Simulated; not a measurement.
# CrSe2 monolayer: trends of the computed U, part 2 of 2

Linear response gives U from how a shell's filling answers a small shift of its potential. The runs below do this for CrSe2 monolayer.

functionals named at each step; plane waves, U on orthogonalised atomic orbitals unless named otherwise, collinear spin, no spin–orbit coupling.

So far, computed U (eV): step 3 (PBEsol, q-mesh 2×2×1, PBEsol+U(LR)) 4.80; step 9 (PBE, q-mesh 2×2×1, from U = 1.5 eV, PBE+U(LR)) 4.76; step 10 (PBE, q-mesh 3×3×1, strain in the plane to area × 0.92, PBE+U(LR)) 4.87; step 11 (PBE, q-mesh 2×2×1, 0.25 holes a magnetic atom, PBE+U(LR)) 4.76; step 12 (PBE, q-mesh 2×2×1, from U = 4.5 eV, PBE+U(LR)) 4.39.

In doubt: warnings of the run leave room for a lower electronic state (step 5), so energies may not be the lowest and differences between runs may mislead.

## 13. PBE, q-mesh 3×3×1, strain in the plane to area × 0.96

The cell differs from that of the last finished run.

The input, input.yaml:

```yaml
crystal:
  lattice:
    - [3.456784715, 0.0, 0.0]
    - [-1.7283923575, 2.9936633783, 0.0]
    - [0.0, 0.0, 17.853596]
  atoms:
    - { symbol: Cr, position: [0.0, 0.0, 0.5], spin: 3.3 }
    - { symbol: Se, position: [0.333333333, 0.666666667, 0.420083] }
    - { symbol: Se, position: [0.666666667, 0.333333333, 0.579917] }
magnetization:
  spin_polarized: true
kpoints:
  mp_grid: { grid: [6, 6, 1] }
hamiltonian:
  xc: pbe
  hubbard:
    sites: [{ species: Cr, l: d, u_eff: linear-response }]
    projectors: ortho-atomic
    lr: { qmesh: [3, 3, 1] }
scf:
  occupations: { method: fermi_dirac, width: 0.05 }
output:
  eigenvalues: true
```

Launch:

```
dft run input.yaml --threads 4 --pin off --max-ram 8192MiB --backend cpu --events-out ev --progress --plain --runs-dir out
```

Elapsed: 33 s, on 4 threads of Arm Neoverse V1, shared host; peak memory 0.78 GiB; 1.9 min of CPU time.

Site by site:

| site | electrons | χ₀ (1/eV) | χ (1/eV) | U (eV) |
| --- | --- | --- | --- | --- |
| Cr1 | 4.938 | -1.440 | -0.1790 | 4.86 |

For Cr1 the on-site elements alone give 1/χ₀ − 1/χ = 4.89 eV, the inverses of the full matrices 4.84 eV, and the program reports 4.86 eV, after an interpolation towards a dense mesh that it makes on unshifted meshes and on single cells of several shells. The state, moments and gap printed next belong to the closing SCF at this U.

Numbers from this step:

| Quantity | Value |
| --- | --- |
| magnetization | 2.446 μB |
| final state | ferromagnetic |
| largest moment | 3.061 μB |

U on Cr is 4.86 eV here against 4.87 eV (-0.2 %) in the run that differs in the volume alone (PBE, q-mesh 3×3×1, strain in the plane to area × 0.92), at 1.0 times its CPU time.

## 14. PBE, q-mesh 2×2×1, from U = 6 eV

input.yaml, the sections that differ from step 13:

```yaml
crystal:
  lattice:
    - [3.528066126, 0.0, 0.0]
    - [-1.764033063, 3.055394891, 0.0]
    - [0.0, 0.0, 17.853596]
  atoms:
    - { symbol: Cr, position: [0.0, 0.0, 0.5], spin: 3.3 }
    - { symbol: Se, position: [0.333333333, 0.666666667, 0.420083] }
    - { symbol: Se, position: [0.666666667, 0.333333333, 0.579917] }
hamiltonian:
  xc: pbe
  hubbard:
    sites: [{ species: Cr, l: d, u_eff: linear-response, starting_u: 6.0 }]
    projectors: ortho-atomic
    lr: { qmesh: [2, 2, 1] }
# magnetization, kpoints, scf, output: as in step 13
```

Elapsed: 20 s, on 4 threads; peak memory 0.69 GiB.

The response of each shell:

| site | electrons | χ₀ (1/eV) | χ (1/eV) | U (eV) |
| --- | --- | --- | --- | --- |
| Cr1 | 4.809 | -0.3188 | -0.1324 | 4.41 |

For Cr1 the on-site elements alone give 1/χ₀ − 1/χ = 4.41 eV, the inverses of the full matrices 4.41 eV, and the program reports 4.41 eV. The state, moments and gap printed next belong to the closing SCF at this U.

Read from the output:

```
magnetization  : 2.445 μB
final state    : ferromagnetic
largest moment : 3.106 μB
```

U on Cr is 4.41 eV here against 4.39 eV (+0.6 %) in the run that differs in the starting U alone (PBE, q-mesh 2×2×1, from U = 4.5 eV), at 0.98 times its CPU time.

## 15. LDA, q-mesh 2×2×1

input.yaml: that of step 14 with these lines changed.

```diff
@@ -14,5 +14,5 @@
 hamiltonian:
-  xc: pbe
+  xc: lda
   hubbard:
-    sites: [{ species: Cr, l: d, u_eff: linear-response, starting_u: 6.0 }]
+    sites: [{ species: Cr, l: d, u_eff: linear-response }]
     projectors: ortho-atomic
```

Wall time 23 s (4 threads); peak memory 0.67 GiB.

Site by site:

| site | electrons | χ₀ (1/eV) | χ (1/eV) | U (eV) |
| --- | --- | --- | --- | --- |
| Cr1 | 4.928 | -1.492 | -0.1815 | 4.80 |

For Cr1 the on-site elements alone give 1/χ₀ − 1/χ = 4.84 eV, the inverses of the full matrices 4.73 eV, and the program reports 4.80 eV, after an interpolation towards a dense mesh that it makes on unshifted meshes and on single cells of several shells. The state, moments and gap printed next belong to the closing SCF at this U.

Numbers from this step:

| Property | Result |
| --- | --- |
| magnetization | 2.466 μB |
| final state | ferromagnetic |
| largest moment | 3.106 μB |

U on Cr is 4.80 eV here against 4.81 eV (-0.2 %) in the run that differs in the functional alone (PBE, q-mesh 2×2×1), at 1.1 times its CPU time.

## 16. PBE, q-mesh 2×2×1, strain in the plane to area × 1.08

The cell differs from that of the last finished run.

input.yaml: that of step 15 with these lines changed.

```diff
@@ -2,4 +2,4 @@
   lattice:
-    - [3.528066126, 0.0, 0.0]
-    - [-1.764033063, 3.055394891, 0.0]
+    - [3.6664738696, 0.0, 0.0]
+    - [-1.8332369348, 3.175259513, 0.0]
     - [0.0, 0.0, 17.853596]
@@ -14,3 +14,3 @@
 hamiltonian:
-  xc: lda
+  xc: pbe
   hubbard:
```

Elapsed: 52 s, on 4 threads; peak memory 0.78 GiB.

Site by site:

| site | electrons | χ₀ (1/eV) | χ (1/eV) | U (eV) |
| --- | --- | --- | --- | --- |
| Cr1 | 4.824 | -1.371 | -0.1791 | 4.83 |

For Cr1 the on-site elements alone give 1/χ₀ − 1/χ = 4.85 eV, the inverses of the full matrices 4.81 eV, and the program reports 4.83 eV, after an interpolation towards a dense mesh that it makes on unshifted meshes and on single cells of several shells. The state, moments and gap printed next belong to the closing SCF at this U.

Numbers from this step:

```yaml
magnetization: 2.46 μB
final_state: ferromagnetic
largest_moment: 3.328 μB
```

U on Cr is 4.83 eV here against 4.81 eV (+0.4 %) in the run that differs in the volume alone (PBE, q-mesh 2×2×1, strain in the plane to area × 1.04), at 2.2 times its CPU time.

## 17. All values together

| run | k-mesh | state of the response | U(Cr) (eV) | largest moment at that U (μB) | CPU time |
| --- | --- | --- | --- | --- | --- |
| PBEsol, q-mesh 2×2×1 | 6×6×1 | chosen order | 4.80 | 3.15 | 71 s |
| PBE, q-mesh 2×2×1, from U = 3 eV | 6×6×1 | chosen order | 4.46 | 3.11 | 68 s |
| PBE, q-mesh 2×2×1, no spin | 6×6×1 | spin switched off | 4.88 | - | 51 s |
| PBE, q-mesh 2×2×1 | 6×6×1 | chosen order | 4.81 | 3.15 | 70 s |
| PBE, q-mesh 2×2×1, 0.25 electrons a magnetic atom | 6×6×1 | chosen order | 4.63 | 3.12 | 68 s |
| PBE, q-mesh 2×2×1, strain in the plane to area × 1.04 | 6×6×1 | chosen order | 4.81 | 3.24 | 81 s |
| PBE, q-mesh 2×2×1, from U = 1.5 eV | 6×6×1 | chosen order | 4.76 | 3.15 | 72 s |
| PBE, q-mesh 3×3×1, strain in the plane to area × 0.92 | 6×6×1 | chosen order | 4.87 | 2.96 | 1.8 min |
| PBE, q-mesh 2×2×1, 0.25 holes a magnetic atom | 6×6×1 | chosen order | 4.76 | 3.14 | 73 s |
| PBE, q-mesh 2×2×1, from U = 4.5 eV | 6×6×1 | chosen order | 4.39 | 3.10 | 65 s |
| PBE, q-mesh 3×3×1, strain in the plane to area × 0.96 | 6×6×1 | chosen order | 4.86 | 3.06 | 1.9 min |
| PBE, q-mesh 2×2×1, from U = 6 eV | 6×6×1 | chosen order | 4.41 | 3.11 | 64 s |
| LDA, q-mesh 2×2×1 | 6×6×1 | chosen order | 4.80 | 3.11 | 77 s |
| PBE, q-mesh 2×2×1, strain in the plane to area × 1.08 | 6×6×1 | chosen order | 4.83 | 3.33 | 3 min |

## 18. Results

```json
{"range of U(Cr) over these recipes": "4.39 to 4.88 eV"}
```

What this shows: Linear response puts U for Cr in CrSe2 monolayer at 4.8 eV (PBE, q-mesh 2×2×1), and the recipes tried spread from 4.4 to 4.9 eV. U out against U in: 4.76 at 1.5, 4.46 at 3, 4.39 at 4.5 and 4.41 at 6 eV; the two meet near 4.4 eV. The magnetic states on which the responses were measured: chosen order and spin switched off; 2 starts finished among the 2 run to choose the order. Where spin is off, a magnetic state at the computed U was not tried and could lie lower.

[Logs and program files are shortened in this print: banners, set-up blocks, solver, clock and traceback lines can be left out without a mark of their own.]

[Logs are printed without paths, hosts, clocks, repeated set-up lines and the standing remarks that a program may print on its own settings, such as how far it seeks lower states.]

[Hosts, paths, dates, database ids (printed as entryN), source tags and the programs' standing remarks are cut or masked in the printed files.]

[Where a cell is said to come from a database of computed structures, the database is the Materials Project.]
